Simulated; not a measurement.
# The substitutional impurity Mo_Ga in GaN (F-43m) at charge +1, part 2 of 2

Wanted: the geometry of Mo_Ga at charge +1 in GaN (F-43m), and the states that it brings. We take a cell of 54 host atoms with 1 Ga taken out and 1 Mo put in.

Plane-wave PAW DFT, r2SCAN; relaxation and single points of a defect supercell at fixed charge in a uniform background.

So far: Starting point; Geometry, r2SCAN.

## 3. Single point on the relaxed structure

Level of this step: plane-wave PAW DFT, r2SCAN; single point of a charged defect supercell on the structure relaxed with r2SCAN; PAW set soft_1.

This run also reports how far each state near the gap is spread.

qp1.point/input.yaml reads:

```yaml
crystal:
  checkpoint: "../qp1.relax_smeared.run"
  host: checkpoint
total_charge: 1
basis:
  ecutwfc: 500
  xc_grid: 2
hamiltonian:
  xc: r2scan
  pseudopotentials: { kind: paw, paw: { folder: soft_1 } }
kpoints:
  mp_grid: { grid: [2, 2, 2], shift: [0.5, 0.5, 0.5] }
scf:
  occupations: { method: fermi_dirac, width: 0.01 }
  max_iter: 60
output:
  forces: true
  eigenvalues: true
  charged_corrections:
    epsilon: 6.0
    static_epsilon: 10.56
    defect_position: [0.333333, 0.666667, 0.666667]
  eigenstates: { localisation: true }
  populations: true
  band_densities: [{ bands: [v1, v1] }, { bands: [c1, c1] }]
  write_density: true
  write_potential: true
  volumetric_format: npy
  elf: true
checkpoint:
  read: "../qp1.relax_smeared.run"
  write: "../qp1.point.run"
  compress: false
  write_wavefunctions: false
  write_every: 100000
```

Command:

```bash
> dft run input.yaml --threads 8 --pin off --max-ram 15073MiB --backend cpu --events-out ev --progress --plain --runs-dir out
```

Numbers of over 12 decimals in the logs are rounded to 6 here.

Output:

```text
[...]
crystal.checkpoint: the structure is that of <dir>, a `relax` run, at its step 5: its result, under r2scan at a charge of 1 e; 54 atoms read, 0 with a starting moment; crystal.structure_sha256 for this input is
[...]
Crystal: 54 atoms, lattice volume = 614.353 Å³
Basis set: ecut = 500 eV, 15593 PW (Γ), exchange–correlation on 144×144×144 points (8 copies of the dense FFT grid, shifted against one another)
Bands: 297, of which v1, the nominal top of the filled ones, is band 243 counted from 1 (242 counted from 0)
Symmetry: 1 space group operations
[...]
k-points: 4 of 8 (time reversal used)
[...]
Stability of the state it starts from, as read at its close in the unpolarized treatment: not read negative (Ritz values of 1 − χ₀K, real part plus size of imaginary part, from 1.0 to 1.3, by its mixing steps under no symmetry)
[...]
SCF iter   1: F=—  HF=-113947.632681 eV  |F-HF|=—  |Δ(HF+E_count)|=         —  Δρ=1.77e-6  dr2=1.16e-8  dr2_τ=2.13e-9  ethr=7.56e-12  ⟨swp⟩=3.8  Hψ=2935  notcnv=0
[...]
SCF iter   2: F=-113947.632681 eV  HF=-113947.632681 eV  |F-HF|=1.60e-9  |Δ(HF+E_count)|=   2.04e-9  Δρ=1.50e-6  dr2=7.92e-9  dr2_τ=1.53e-9  ethr=2.39e-12  ⟨swp⟩=6.0  Hψ=6069  notcnv=0
SCF 1 converged in 2 iterations: F = -113947.632681 eV  dr2 = 7.92e-9
[...]
SCF converged after 2 iterations
Free energy (F): -113947.632681 eV
[...]
Internal energy: -113947.621356 eV  (E = F + TS)
E sigma→0 (E₀):  -113947.627019 eV
Entropy (-TS):   -0.011325 eV (-0.210 meV/atom)
Fermi energy:    11.976014 eV
[...]
--- Forces (eV/Å), atoms counted from 1 ---
  atom   1  Ga    -0.00034155     0.00032544     0.00052786
  atom   2  N     -0.00017510    -0.00035848     0.00088948
  [... 10 atoms left out ...]
  atom  13  Ga    -0.00029336     0.00008753     0.00043420
  [... 3 atoms left out ...]
  atom  17  Ga    -0.00006461     0.00123502     0.00342628
  atom  18  N      0.00434865    -0.00261783    -0.00232698
  [... 6 atoms left out ...]
  atom  25  Ga    -0.00125841    -0.00102665    -0.00023849
  [... 3 atoms left out ...]
  atom  29  Ga     0.00087712    -0.00200722     0.00201798
  atom  30  N     -0.00064471     0.00538356    -0.00099009
  [... 2 atoms left out ...]
  atom  33  Ga     0.00382928     0.00374840    -0.00033460
  atom  34  N     -0.00637037    -0.00547251     0.00764068
  atom  35  Mo     0.00747622     0.00832152     0.00225591
  atom  36  N     -0.00687592    -0.00591109    -0.00458523
  [... 18 atoms left out ...]
  max |Σ_I F_I| component: 5.80e-3 eV/Å
--- Charged-cell corrections in eV (Makov–Payne, q = +1.000 e, ε = 6.000 of the electrons, 10.560 with the ions) ---
[...]
E_corr1          = +0.407697  (monopole, q²α_M/2εL)
  F Makov-Payne    = n/a  (the rows are of the electrons' constant alone; dft place-levels tells what screens the charge)
[...]
--- Band table (eV) ---
[...]
[... further k-points left out ...]
--- Löwdin populations: 54 sites ---
  site symbol       q [e]
     0     Ga     12.1500
     1      N      5.7971
  [... 10 atoms left out ...]
    12     Ga     12.1733
  [... 3 atoms left out ...]
    16     Ga     12.1692
    17      N      5.7084
  [... 6 atoms left out ...]
    24     Ga     12.1733
  [... 3 atoms left out ...]
    28     Ga     12.1692
    29      N      5.7084
  [... 2 atoms left out ...]
    32     Ga     12.1692
    33      N      5.7082
    34     Mo     12.8785
    35      N      5.7126
  [... 18 atoms left out ...]
  spilling = 0.001677 (of n_electrons = 486.000000)
--- Band densities, each state counted as filled ---
  window                                       electrons  max residual (eV)  cut levels
  bands: [v1, v1]                               2.000000             1.7e-9           1
  bands: [c1, c1]                               2.000000             2.8e-5           1
```

The job ended after 25 s (8 threads of Arm Neoverse V2, shared host; peak memory 4.5 GiB; 3.2 min of CPU time).

States next to the filling edge at the first k-point, on the run's own zero (eigenstates.tsv). The participation number counts the atoms that a state is spread over, of 54; bands count from 0.

```tsv
spin	band	energy (eV)	occupation	participation	largest share on	share
both	238	9.070	2.00	34.2	N54	0.04
both	239	9.070	2.00	34.2	N38	0.04
both	240	9.530	2.00	29.5	N40	0.05
both	241	9.530	2.00	29.5	N44	0.05
both	242	11.948	1.88	2.7	Mo35	0.60
both	243	11.948	1.88	2.7	Mo35	0.60
both	244	12.493	0.00	52.8	Mo35	0.03
both	245	13.397	0.00	6.8	Mo35	0.35
both	246	13.588	0.00	6.1	Mo35	0.37
both	247	13.588	0.00	6.1	Mo35	0.37
both	248	14.329	0.00	52.1	N36	0.03
```

Löwdin populations of the atoms near the centre, and their excess over far atoms of the same element, which can also hold differences between inequivalent host sites (the log counts sites from 0):

```tsv
atom	distance from the centre (Å)	electrons	excess
Mo35	0.02	12.879	-
N30	1.96	5.708	-0.087
N18	1.96	5.708	-0.087
N34	1.97	5.708	-0.087
N36	1.99	5.713	-0.082
Ga29	3.21	12.169	0.020
Ga17	3.21	12.169	0.020
Ga25	3.21	12.173	0.024
```

Valence density in the ac plane at fractional y = 0.667, through the centre, with atoms of Ga and Mo within 0.45 Å of it. It is the smooth field of the valence electrons, not physical close to the nuclei.

Values in e/Å³, 13 rows by 16 columns, each cell a mean:
```
10  1  0  0  1  9  3  0  0  0  6  8  1  0  0  2
 0  1  0  0  0  0  1  0  0  0  0  1  0  0  0  0
 0  1  1  0  1  0  1  1  0  0  0  1  1  1  0  0
 5  1  1  1  4  4  1  1  1  1  9  3  1  1  1  7
20  1  0  0  2  6  4  1  0  0 15 15  1  0  0  9
 1  1  0  0  0  1  2  0  0  0  0  1  0  0  0  0
 0  1  1  0  0  0  1  1  0  0  0  1  1  0  0  0
 1  1  1  1  2  2  1  1  1  1  2  1  1  1  1  3
22  1  0  0  4 27  3  0  0  1 20 13  1  0  0 12
 4  1  0  0  0  3  2  0  0  0  1  4  1  0  0  1
 0  1  0  0  0  0  1  1  0  0  0  1  1  0  0  0
 1  1  1  0  1  1  1  1  1  0  1  1  1  1  0  1
16  1  1  0  5 23  2  1  0  1 20  7  1  0  1 13
```
Columns run along a (9.5 Å), rows up along c (9.5 Å). Atoms in or near the plane, at fractional coordinates: Ga at (0.00, 0.00), Ga at (0.00, 0.33), Ga at (0.00, 0.67), Ga at (0.33, 0.00), Ga at (0.33, 0.33), Mo at (0.33, 0.67), Ga at (0.67, 0.00), Ga at (0.67, 0.33), Ga at (0.67, 0.67).

Electrostatic potential energy in the ac plane at fractional y = 0.667, through the centre, with atoms of Ga and Mo within 0.45 Å of it. With pseudopotentials it is smooth inside the atoms' cores, unlike the true potential.

Values in eV, 13 rows by 16 columns, each cell a mean:
```
 30   7   9  11   6  26  18   5  12   7  20  30   3  11   9  11
  7   5  10  11  11   8   5   9  12  12   9   6   6  11  12  11
  9   2   6   6  -1   4   6   2  10   6   7   9   1   9   7   6
 17   5   7  -1 -15 -14  -6   6   8   6  29  12   6   8   4  27
 45   8   9   7 -11 -15 -15  -1  10   5  33  40   4  11   6  26
  8   4   9  12   7  -5  -9   1  10  11   7   8   4  10  12   7
 11   5   9  11   9  10   6   6  11   9  11  10   5  11  10  10
  9   5   5   5   9  11   5   2   8   4  13   6   3   7   3  14
 45   7  10   7  21  48  16   8  11   6  44  35   5  11   5  34
 17   5   8  12   6  16  12   5  12   9   9  19   3  10  11   7
 10   6  11  11  11  10   7   9  12  11  11   8   7  11  11  11
  7   3   4   6   5   7   6   1   9   4   6   7   0   7   4   7
 34   6  10   6  24  44  11   9   9   9  43  22   6  10   4  38
```
Columns run along a (9.5 Å; values clipped at the 3rd and 97th percentile), rows up along c (9.5 Å). Atoms in or near the plane, at fractional coordinates: Ga at (0.00, 0.00), Ga at (0.00, 0.33), Ga at (0.00, 0.67), Ga at (0.33, 0.00), Ga at (0.33, 0.33), Mo at (0.33, 0.67), Ga at (0.67, 0.00), Ga at (0.67, 0.33), Ga at (0.67, 0.67).

ELF in the ac plane at fractional y = 0.667, through the centre, with atoms of Ga and Mo within 0.45 Å of it. It is the smooth field of the valence electrons, not physical close to the nuclei.

Ten even steps from '0' (0.01) to '9' (0.79), each cell a mean:
```
001233220001233220001233220
112210112112210112112210112
344320012344320012344320012
689862002689862113689862113
699983111489996212699996212
379995366358997322379997322
126995489854897310026997310
002564377585366310002575310
001232159788312220001233220
112210014776300112112210112
344320001233210012344320012
689862112577652113789862113
699996212699995212699996212
379997322379997322379997322
126997310126997310126997310
102576310002576310002576310
001233220001223220001233220
112210112112210112112210112
344320012344320012344320012
789862113689862113689862113
699995212699996212699995212
379997322369997322379997322
026997310026997310026997310
002576310002576310102576310
```
Columns run along a (9.5 Å), rows up along c (9.5 Å). Atoms in or near the plane, at fractional coordinates: Ga at (0.00, 0.00), Ga at (0.00, 0.33), Ga at (0.00, 0.67), Ga at (0.33, 0.00), Ga at (0.33, 0.33), Mo at (0.33, 0.67), Ga at (0.67, 0.00), Ga at (0.67, 0.33), Ga at (0.67, 0.67).

From the caveats of place-levels on the r2SCAN run of this state at a 2×2×2 shifted mesh, each cut to its opening words:

- charge +1: its alignment with the host at atomic sites is doubtful: the mean over the far sites moves by -0.0968 eV from their farther parts to their nearer, more than [...]

## 4. Outcome

```yaml
charge: +1
total_moment: none, the run has no spin polarisation
energy_over_the_lowest_state_of_this_charge_uncorrected: 0.93 eV
energy_gained_in_the_first_finished_relaxation_of_this_state_as_set_up: 1.46 eV, from the randomly displaced start
largest_displacement_from_the_ideal_sites: 0.04 Å
neighbours_of_mo35: N 1.97, N 1.97, N 1.97, N 1.97, Ga 3.21, Ga 3.21, Ga 3.21, Ga 3.21, Ga 3.21, Ga 3.21, Ga 3.21, Ga 3.21, Ga 3.21, Ga 3.23 Å
correction_by_place_levels_image_charge_and_alignment_r2scan: 0.44 eV
move_of_mo35_off_its_site: 0.01 Å
states_at_the_filling_edge: filled in part
```

At charge +1 the cell relaxes by 1.46 eV from its start (a figure that depends in part on that start) in its first finished relaxation; after the last one (r2SCAN) atoms stand up to 0.04 Å from the ideal sites. place-levels (r2SCAN) holds charge +1 at 2 μB (lowest) and 0 μB (0.92 eV over the lowest), and puts (+2/+1) at 0.80 eV and (+1/0) at 2.24 eV (with band filling) above the valence top, with a gap of 2.17 eV. Another run of this charge, with another spin or start, lies 0.93 eV lower under r2SCAN at a 2×2×2 shifted mesh, so this is not the ground state. The energy fell by 1.462 eV from the randomly displaced start; against the sites as typed, Ga23 ends farthest off, by 0.04 Å, once the mean shift is taken out. Under r2SCAN at a 2×2×2 shifted mesh, some levels at the filling edge are filled in part, under a smearing of 0.01 eV. Fixed occupations did not converge here, and a width of 0.01 eV did. Limits: r2SCAN makes the gap too small and tends to spread out bound carriers.

[Logs are printed without paths, hosts, clocks, repeated set-up lines and the standing remarks that a program may print on its own settings, such as how far it seeks lower states.]

[Hosts, paths, dates, database ids (printed as entryN), source tags and the programs' standing remarks are cut or masked in the printed files.]

[A defect's name tells the site on which it was built; relaxed atoms can leave that site.]

[For some hosts the program warned that the k-mesh of the response run may be too coarse for force constants and the static dielectric constant; such warnings are not shown here.]
